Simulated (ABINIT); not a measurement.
# PbS (Galena): G0W0 with ABINIT, start to end, part 2 of 3

Aim: the G0W0 gap of PbS (Galena) on PBE, step by step.

ABINIT 10.8.3; PBE and many-body steps on it, plane waves. Known limits of the many-body steps: not at the basis limit; model gap, bands may invert with spin-orbit coupling; mesh may overstate the screening; no spin-orbit coupling; coarse k mesh.

So far. Step 2 (Ground state): The gap is direct, at (0.500, 0.000, 0.000).

The database entry behind the starting cell differs from later determinations by our own check (about 0.1 % short), so it need not match the best structure at ambient conditions.

## (3) Bands along the symmetry lines

Level of this step: DFT, PBE, plane waves, norm-conserving pseudopotentials (ABINIT).

The cheap functional maps the bands first; the places of the edges decide which points the dearer methods must see.

Input file run.abi:

```
acell 3*1.0 Angstrom
rprim 
  0.000000000000 2.965750000000 2.965750000000
  2.965750000000 -0.000000000000 2.965750000000
  2.965750000000 2.965750000000 0.000000000000
ntypat 2
znucl 82 16
natom 2
typat 1 2
xred 
  0.000000000000 0.000000000000 0.000000000000
  0.500000000000 0.500000000000 0.500000000000
pp_dirpath "pseudos"
pseudos "Pb.upf, S.upf"
ecut 32
iscf -2
irdden 1
kptopt 0
nkpt 50
kpt 
  0.00000000 0.00000000 0.00000000
  0.06250000 0.00000000 0.06250000
  0.12500000 0.00000000 0.12500000
  0.18750000 0.00000000 0.18750000
  0.25000000 0.00000000 0.25000000
  0.31250000 0.00000000 0.31250000
  0.37500000 0.00000000 0.37500000
  0.43750000 0.00000000 0.43750000
  0.50000000 0.00000000 0.50000000
  0.51562500 0.03125000 0.51562500
  0.53125000 0.06250000 0.53125000
  0.54687500 0.09375000 0.54687500
  0.56250000 0.12500000 0.56250000
  0.57812500 0.15625000 0.57812500
  0.59375000 0.18750000 0.59375000
  0.60937500 0.21875000 0.60937500
  0.62500000 0.25000000 0.62500000
  0.37500000 0.37500000 0.75000000
  0.32812500 0.32812500 0.65625000
  0.28125000 0.28125000 0.56250000
  0.23437500 0.23437500 0.46875000
  0.18750000 0.18750000 0.37500000
  0.14062500 0.14062500 0.28125000
  0.09375000 0.09375000 0.18750000
  0.04687500 0.04687500 0.09375000
  0.00000000 0.00000000 0.00000000
  0.06250000 0.06250000 0.06250000
  0.12500000 0.12500000 0.12500000
  0.18750000 0.18750000 0.18750000
  0.25000000 0.25000000 0.25000000
  0.31250000 0.31250000 0.31250000
  0.37500000 0.37500000 0.37500000
  0.43750000 0.43750000 0.43750000
  0.50000000 0.50000000 0.50000000
  0.50000000 0.46875000 0.53125000
  0.50000000 0.43750000 0.56250000
  0.50000000 0.40625000 0.59375000
  0.50000000 0.37500000 0.62500000
  0.50000000 0.34375000 0.65625000
  0.50000000 0.31250000 0.68750000
  0.50000000 0.28125000 0.71875000
  0.50000000 0.25000000 0.75000000
  0.50000000 0.21875000 0.71875000
  0.50000000 0.18750000 0.68750000
  0.50000000 0.15625000 0.65625000
  0.50000000 0.12500000 0.62500000
  0.50000000 0.09375000 0.59375000
  0.50000000 0.06250000 0.56250000
  0.50000000 0.03125000 0.53125000
  0.50000000 0.00000000 0.50000000
istwfk *1
nband 21
nbdbuf 2
tolwfr 1e-08
nstep 40
prtwf 0
prtvol 0
indata_prefix "in"
outdata_prefix "out"
tmpdata_prefix "tmp"
```

The run is started by

```
OMP_NUM_THREADS=1 mpirun -n 4 abinit run.abi > log
```

Numbers of over 12 decimals in the logs are rounded to 6 here.

Output:

```text
.Version 10.8.3 of ABINIT. v10.8.2 released Aug 2026.

 Symmetries : space group Fm -3 m (#225); Bravais cF (face-center cubic)
[... echo of the input left out ...]
== DATASET  1 ==================================================================
-   mpi_nproc: 4, omp_nthreads: 1 (-1 if OMP is not activated)

--- !DatasetInfo
iteration_state: {dtset: 1, }
dimensions: {natom: 2, nkpt: 50, mband: 21, nsppol: 1, nspinor: 1, nspden: 1, mpw: 3071, }
cutoff_energies: {ecut:  32.0, pawecutdg:  -1.0, }
electrons: {nelect:   2.80000000E+01, charge:   0.00000000E+00, occopt:   1.00000000E+00, tsmear:   1.00000000E-02, }

 Real(R)+Recip(G) space primitive vectors, cartesian coordinates (Bohr,Bohr^-1):
 R(1)=  0.0000000  5.6044553  5.6044553  G(1)= -0.0892147  0.0892147  0.0892147
 R(2)=  5.6044553  0.0000000  5.6044553  G(2)=  0.0892147 -0.0892147  0.0892147
 R(3)=  5.6044553  5.6044553  0.0000000  G(3)=  0.0892147  0.0892147 -0.0892147
 Unit cell volume ucvol=  3.5207097E+02 bohr^3
 Angles (23,13,12)=  6.00000000E+01  6.00000000E+01  6.00000000E+01 degrees

 getcut: wavevector=  0.0000  0.0000  0.0000  ngfft=  45  45  45
         ecut(hartree)=     32.000   => boxcut(ratio)=   2.18004

--- Pseudopotential description ------------------------------------------------
- Pb Generated using ONCVPSP code by D. R. Hamann
- 82.00000  22.00000  220131                  znucl, zion, pspdat
12 -101130 3 -1 1692                          pspcod,pspxc,lmax,lloc,mmax
     nproj     2     2     2     1
  pspatm : epsatm=   27.21822286
         --- l  ekb(1:nproj) -->
             0   15.655587    1.914583
             1    7.187683    1.168328
             2    3.424574    0.432546
             3    9.337611
 pspatm: atomic psp has been read  and splines computed

- S Generated using ONCVPSP code by D. R. Hamann
- 16.00000   6.00000  220131                  znucl, zion, pspdat
12 -101130 2 -1 1148                          pspcod,pspxc,lmax,lloc,mmax
     nproj     2     2     2     0
  pspatm : epsatm=    9.04179067
         --- l  ekb(1:nproj) -->
[...]
pspatm: atomic psp has been read  and splines computed

--------------------------------------------------------------------------------

================================================================================
 prteigrs : about to open file out_EIG
 Non-SCF case, kpt    1 (  0.00000  0.00000  0.00000), residuals and eigenvalues=
  6.04E-09  2.03E-09  5.90E-09  8.93E-09  2.60E-09  3.31E-09  8.37E-09  3.12E-09
  5.16E-09  5.40E-09  1.96E-09  2.05E-09  2.42E-09  4.23E-09  7.79E-09  3.12E-09
  6.24E-09  5.78E-09  2.81E-09  5.30E-08  4.39E-05
 -4.8733E+00 -2.7309E+00 -2.7309E+00 -2.7309E+00 -3.5750E-01 -3.5750E-01
 -3.5750E-01 -3.5691E-01 -3.5691E-01 -2.3845E-01  3.9507E-02  1.8133E-01
  1.8133E-01  1.8133E-01  4.5279E-01  4.5279E-01  4.5279E-01  5.0769E-01
[...]
Non-SCF case, kpt    3 (  0.12500  0.00000  0.12500), residuals and eigenvalues=
[...]
6.15E-09  7.06E-09  5.70E-09  2.82E-06  1.65E-04
[...]
Non-SCF case, kpt   49 (  0.50000  0.03125  0.53125), residuals and eigenvalues=
[...]
Non-SCF case, kpt   50 (  0.50000  0.00000  0.50000), residuals and eigenvalues=
[...]
-3.5596E-01 -3.5527E-01 -3.5527E-01 -1.7711E-01 -3.1151E-03  7.0275E-02
  1.3474E-01  1.3474E-01  4.0303E-01  4.6601E-01  4.7002E-01  4.7002E-01
[...]
--- !ResultsGS
iteration_state: {dtset: 1, }
comment   : Summary of ground state results
lattice_vectors:
- [  0.0000000,   5.6044553,   5.6044553, ]
- [  5.6044553,  -0.0000000,   5.6044553, ]
- [  5.6044553,   5.6044553,   0.0000000, ]
lattice_lengths: [   7.92590,    7.92590,    7.92590, ]
lattice_angles: [ 60.000,  60.000,  60.000, ] # degrees, (23, 13, 12)
lattice_volume:   3.5207097E+02
convergence: {deltae:  0.000E+00, res2:  0.000E+00, residm:  9.984E-09, diffor:  0.000E+00, }
etotal    :  -2.20828640E+02
entropy   :   0.00000000E+00
fermie    :   2.61321931E-01
cartesian_stress_tensor: null
pressure_GPa: null
xred      :
- [  0.0000E+00,   0.0000E+00,   0.0000E+00, Pb]
- [  5.0000E-01,   5.0000E-01,   5.0000E-01,  S]
cartesian_forces: null
force_length_stats: {min: null, max: null, mean: null, }

 Integrated electronic density in atomic spheres:
 ------------------------------------------------
 Atom  Sphere_radius  Integrated_density
[...]
================================================================================

 ----iterations are completed or convergence reached----

 Mean square residual over all n,k,spin=   49.333E-10; max=  99.836E-10
 reduced coordinates (array xred) for    2 atoms
       0.000000000000      0.000000000000      0.000000000000
       0.500000000000      0.500000000000      0.500000000000

 cartesian coordinates (angstrom) at end:
    1      0.000000     0.000000     0.000000
    2      2.965750     2.965750     2.965750
 length scales=  1.889726125908  1.889726125908  1.889726125908 bohr
              =  1.000000000000  1.000000000000  1.000000000000 angstroms
 prteigrs : about to open file out_EIG
 Eigenvalues (hartree) for nkpt=  50  k points:
 kpt#   1, nband= 21, wtk=  1.00000, kpt=  0.0000  0.0000  0.0000 (reduced coord)
[...]
kpt#   2, nband= 21, wtk=  1.00000, kpt=  0.0625  0.0000  0.0625 (reduced coord)
[...]
kpt#   3, nband= 21, wtk=  1.00000, kpt=  0.1250  0.0000  0.1250 (reduced coord)
[...]
kpt#  49, nband= 21, wtk=  1.00000, kpt=  0.5000  0.0313  0.5313 (reduced coord)
[...]
0.46530    0.47167    0.66981    0.69970    0.70582
 kpt#  50, nband= 21, wtk=  1.00000, kpt=  0.5000  0.0000  0.5000 (reduced coord)
  -4.87325   -2.73092   -2.73092   -2.73092   -0.36257   -0.35843   -0.35596   -0.35527
  -0.35527   -0.17711   -0.00312    0.07028    0.13474    0.13474    0.40303    0.46601
   0.47002    0.47002    0.66709    0.70583    0.70587

== END DATASET(S) ==============================================================
================================================================================

 -outvars: echo values of variables after computation  --------
            nband          21
             nkpt          50
          spgroup         225
 [... the other variables as echoed above ...]

 Calculation completed.
```

Run time: 23 s. Hardware: 4 MPI ranks of Arm Neoverse V1, shared host; peak memory 0.3 GiB.

Numbers from this step:

```yaml
gap: 0.3622 eV
k_of_the_valence_top: 0.5, 0.5, 0.5
k_of_the_conduction_bottom: 0.5, 0.5, 0.5
least_direct_gap: 0.3622 eV
```

The gap is 0.362 eV, as in the run before at this level.

The electronic bands at the labelled points (eV, zero at the top of the highest filled band):

| point | band 11 | band 12 | band 13 | band 14 | band 15 | band 16 | band 17 | band 18 |
| --- | --- | --- | --- | --- | --- | --- | --- | --- |
| Γ | -6.04 | -2.18 | -2.18 | -2.18 | 5.21 | 5.21 | 5.21 | 6.70 |
| halfway | -7.22 | -2.84 | -2.84 | -1.73 | 2.43 | 4.73 | 4.91 | 4.91 |
| X | -7.20 | -5.20 | -3.44 | -3.44 | 3.86 | 5.57 | 5.68 | 5.68 |
| halfway | -7.46 | -5.09 | -3.31 | -3.16 | 3.89 | 5.18 | 5.42 | 5.57 |
| U | -7.98 | -4.78 | -2.94 | -2.49 | 3.32 | 4.12 | 5.05 | 6.22 |
| jump to K | -7.98 | -4.78 | -2.94 | -2.49 | 3.32 | 4.12 | 5.05 | 6.22 |
| halfway | -7.71 | -3.11 | -1.71 | -0.59 | 1.47 | 2.51 | 4.14 | 7.57 |
| Γ | -6.04 | -2.18 | -2.18 | -2.18 | 5.21 | 5.21 | 5.21 | 6.70 |
| halfway | -7.46 | -2.02 | -2.02 | -1.17 | 2.35 | 3.21 | 3.21 | 6.86 |
| L | -8.84 | -1.79 | -1.79 | 0.00 | 0.36 | 1.96 | 1.96 | 8.66 |
| halfway | -8.48 | -3.44 | -3.02 | -0.99 | 1.55 | 3.40 | 4.02 | 7.99 |
| W | -7.94 | -4.43 | -4.43 | -1.03 | 2.19 | 4.66 | 4.66 | 8.15 |
| halfway | -7.61 | -4.99 | -3.77 | -2.41 | 3.99 | 4.09 | 5.29 | 6.37 |
| X | -7.20 | -5.20 | -3.44 | -3.44 | 3.86 | 5.57 | 5.68 | 5.68 |

The electronic bands as a text plot (rows in eV, shown from -8.0 to 6.4 only):

```
    6.1 |  ++            ++                                   ++
    5.5 |+   +    +++++++             ++                     ++++
    4.9 | ++++++++      ++++       +++  +                ++++ ++
    4.3 | +     +++      ++ +++++++  +   ++           +++  ++++
    3.7 |       ++ +++++++         ++      +         +++       ++
    3.1 |  ++             ++     ++        ++       ++      +
    2.5 |     ++           ++++++++         ++++  +++     ++
    1.9 |    +              ++               ++ ++++   +++
    1.3 |                     +++              +     ++
    0.7 |                                       + +++
    0.1 |                                       *+
   -0.5 |                     ***              *  ***
   -1.1 |  ***              **   **         ***      *******
   -1.7 | *   **           *  ********   *** *******        *
   -2.3 |*****            ****     **********       **       *
   -2.9 |     ****     ****     ***                  **       **
   -3.5 |         *******     **                      **     ****
   -4.1 |         *         **                         *** **
   -4.7 |          **    ***                              ****
   -5.3 |            ****                                     ***
   -5.9 |**                           ***
   -6.5 |  **                      ***   **
   -7.1 |    ***** ****          **        *                   **
   -7.7 |         *    ****     *           ***          ******
         Γ           X  U|K            Γ         L        W     X
```

## (4) Empty states on the mesh, 4×4×4 mesh, 106 bands

The sums over transitions need many empty states on a uniform mesh; this step solves for them.

Input file run.abi:

```
acell 3*1.0 Angstrom
rprim 
  0.000000000000 2.965750000000 2.965750000000
  2.965750000000 -0.000000000000 2.965750000000
  2.965750000000 2.965750000000 0.000000000000
ntypat 2
znucl 82 16
natom 2
typat 1 2
xred 
  0.000000000000 0.000000000000 0.000000000000
  0.500000000000 0.500000000000 0.500000000000
pp_dirpath "pseudos"
pseudos "Pb.upf, S.upf"
ecut 32
ngkpt 4 4 4
nshiftk 1
shiftk 0 0 0
kptopt 1
chksymbreak 0
irdden 1
istwfk *1
nband 106
prtvol 0
optdriver 6
gwr_task "HDIAGO"
paral_kgb 0
occopt 1
indata_prefix "in"
outdata_prefix "out"
tmpdata_prefix "tmp"
```

Output:

```text
[banner, memory and clock lines left out]
.Version 10.8.3 of ABINIT. v10.8.2 released Aug 2026.

 Symmetries : space group Fm -3 m (#225); Bravais cF (face-center cubic)
[... echo of the input left out ...]
== DATASET  1 ==================================================================
-   mpi_nproc: 4, omp_nthreads: 1 (-1 if OMP is not activated)

--- !DatasetInfo
iteration_state: {dtset: 1, }
dimensions: {natom: 2, nkpt: 8, mband: 106, nsppol: 1, nspinor: 1, nspden: 1, mpw: 3071, }
cutoff_energies: {ecut:  32.0, pawecutdg:  -1.0, }
electrons: {nelect:   2.80000000E+01, charge:   0.00000000E+00, occopt:   1.00000000E+00, tsmear:   1.00000000E-02, }

.Using double precision arithmetic; gwpc =  8

- Reading GS density from: in_DEN

--- Pseudopotential description ------------------------------------------------
- Pb Generated using ONCVPSP code by D. R. Hamann
- 82.00000  22.00000  220131                  znucl, zion, pspdat
12 -101130 3 -1 1692                          pspcod,pspxc,lmax,lloc,mmax
     nproj     2     2     2     1
  pspatm : epsatm=   27.21822286
         --- l  ekb(1:nproj) -->
             0   15.655587    1.914583
             1    7.187683    1.168328
             2    3.424574    0.432546
             3    9.337611
 pspatm: atomic psp has been read  and splines computed

- S Generated using ONCVPSP code by D. R. Hamann
- 16.00000   6.00000  220131                  znucl, zion, pspdat
12 -101130 2 -1 1148                          pspcod,pspxc,lmax,lloc,mmax
     nproj     2     2     2     0
  pspatm : epsatm=    9.04179067
         --- l  ekb(1:nproj) -->
             0    6.774234    0.542270
             1    3.022426    0.737017
             2   -5.033160   -1.531047
 pspatm: atomic psp has been read  and splines computed

   1.01528038E+03                                ecore*ucvol(ha*bohr**3)

 Total charge density [el/Bohr^3]
)     Maximum=    2.2509E+00  at reduced coord.    0.0667    0.9111    0.9778
)     Minimum=    2.8486E-03  at reduced coord.    0.2444    0.2444    0.2444
   Integrated=    2.8000E+01

 === KS gaps after direct diagonalization ===
 Direct band gap semiconductor
 Fundamental gap:     0.362 (eV)
   VBM:     7.111 (eV) at k: [ 5.0000E-01,  0.0000E+00,  0.0000E+00]
   CBM:     7.473 (eV) at k: [ 5.0000E-01,  0.0000E+00,  0.0000E+00]
 Direct gap:         0.362 (eV) at k: [ 5.0000E-01,  0.0000E+00,  0.0000E+00]

== END DATASET(S) ==============================================================

 -outvars: echo values of variables after computation  --------
           etotal      0.0000000000E+00
            nband         106
             nkpt           8
          spgroup         225
 [... the other variables as echoed above ...]

 Calculation completed.
```

It took 53 s on 4 MPI ranks; peak memory 2.2 GiB.

This step gave:

- gap: 0.3621 eV
- k of the valence top: 0.5, 0, 0
- k of the conduction bottom: 0.5, 0, 0
- least direct gap: 0.3621 eV
- k points computed: 8
- lowest point of the top converged band, above the valence top: 68.8467 eV

On this mesh the gap is 0.362 eV.

## (5) Screening, 4×4×4 mesh, 98 bands, screening to 136.1 eV

The RPA dielectric matrix is built and inverted for each q.

This step: RPA screening on PBE, plane waves, norm-conserving pseudopotentials.

run.abi, as its differences from that of step 4:

```diff
@@ -20,10 +20,11 @@
 chksymbreak 0
-irdden 1
 istwfk *1
-nband 106
-prtvol 0
-optdriver 6
-gwr_task "HDIAGO"
-paral_kgb 0
 occopt 1
+irdwfk 1
+optdriver 3
+nband 98
+ecuteps 5
+inclvkb 2
+awtr 1
+symchi 1
 indata_prefix "in"
```

Output:

```text
.Version 10.8.3 of ABINIT. v10.8.2 released Aug 2026.

 Symmetries : space group Fm -3 m (#225); Bravais cF (face-center cubic)
[... echo of the input left out ...]
== DATASET  1 ==================================================================
-   mpi_nproc: 4, omp_nthreads: 1 (-1 if OMP is not activated)

--- !DatasetInfo
iteration_state: {dtset: 1, }
dimensions: {natom: 2, nkpt: 8, mband: 98, nsppol: 1, nspinor: 1, nspden: 1, mpw: 3071, }
cutoff_energies: {ecut:  32.0, pawecutdg:  -1.0, }
electrons: {nelect:   2.80000000E+01, charge:   0.00000000E+00, occopt:   1.00000000E+00, tsmear:   1.00000000E-02, }

 SCREENING: Calculation of the susceptibility and dielectric matrices

 Based on a program developped by R.W. Godby, V. Olevano, G. Onida, and L. Reining.
 Incorporated in ABINIT by V. Olevano, G.-M. Rignanese, and M. Torrent.
.Using double precision arithmetic ; gwpc =  8

[... cell and pseudopotentials left out ...]
--------------------------------------------------------------------------------

 ==== K-mesh for the wavefunctions ====
 Number of points in the irreducible wedge :     8
[... list of points left out ...]
 Together with 48 symmetry operations and time-reversal symmetry
 yields    64 points in the full Brillouin Zone.

 ==== Q-mesh for the screening function ====
 Number of points in the irreducible wedge :     8
[... list of points left out ...]
 Together with 48 symmetry operations and time-reversal symmetry
 yields    64 points in the full Brillouin Zone.

 setmesh: FFT mesh size selected  =    27x   27x   27
          total number of points  =        19683

 vcoul_init : cutoff-mode = AUXILIARY_FUNCTION
 q-points for optical limit:   1
     1)      0.000010    0.000020    0.000030

- screening: taking advantage of time-reversal symmetry
- Maximum band index for partially occupied states nbvw = 14
- Remaining bands to be divided among processors   nbcw = 84
- Number of bands treated by each node ~21

 Number of electrons calculated from density =   28.0000; Expected =   28.0000
 average of density, n =  0.079529
 r_s =    1.4425
 omega_plasma =   27.2032 [eV]

 calculating chi0 at frequencies [eV] :
  1    0.000000E+00    0.000000E+00
  2    0.000000E+00    2.720317E+01

--------------------------------------------------------------------------------
  q-point number  1        q = ( 0.000000, 0.000000, 0.000000) [r.l.u.]
--------------------------------------------------------------------------------
[... chi0 elements left out ...]
 For q-point:  0.000010 0.000020 0.000030
  dielectric constant =  71.1883
  dielectric constant without local fields =  77.8826

  Average fulfillment of the sum rule on Im[epsilon] for q-point    1 :     69.12  [%]
[... wings left out ...]
  q-point number  2        q = ( 0.250000, 0.000000, 0.000000) [r.l.u.]
--------------------------------------------------------------------------------
[... chi0 elements left out ...]
  Average fulfillment of the sum rule on Im[epsilon] for q-point    2 :     83.54  [%]

 [... 6 further q-points ...]
```

The job ended after 26 s (4 MPI ranks; peak memory 0.75 GiB; 1.7 min of CPU time).

Numbers from this step:

| Property | Result |
| --- | --- |
| ε∞ with local fields, on this mesh, along the program's q direction | 71.19 |
| the same without local fields | 77.88 |
| plasma frequency | 27.20 eV |
| plane waves in the screening matrix | 169 |

Local fields lower ε∞ by 9 %. On a Γ-centred mesh this coarse the value itself is usually too large, while a short band sum pulls it down.

[end of part 2 of 3]

[Paths, hosts, dates, memory and timing lines, banners, echoed tables and standing remarks are left out of the program output.]

[Logs are printed without paths, hosts, clocks, repeated set-up lines and the standing remarks that a program may print on its own settings, such as how far it seeks lower states.]

[Runs of the session that timed out or met a known fault of the program may be left out.]

[Hosts, paths, dates, database ids (printed as entryN), source tags and the programs' standing remarks are cut or masked in the printed files.]

[G0W0 gaps are taken among the corrected bands and points alone; a level outside them can change the order at an edge.]

[Where the unnamed code stands beside ABINIT at settings called matched, ABINIT's density can come from a denser mesh and the files from another edition; pairs whose starting gaps differed by over 0.03 eV were left out, so agreement reads better than it is.]
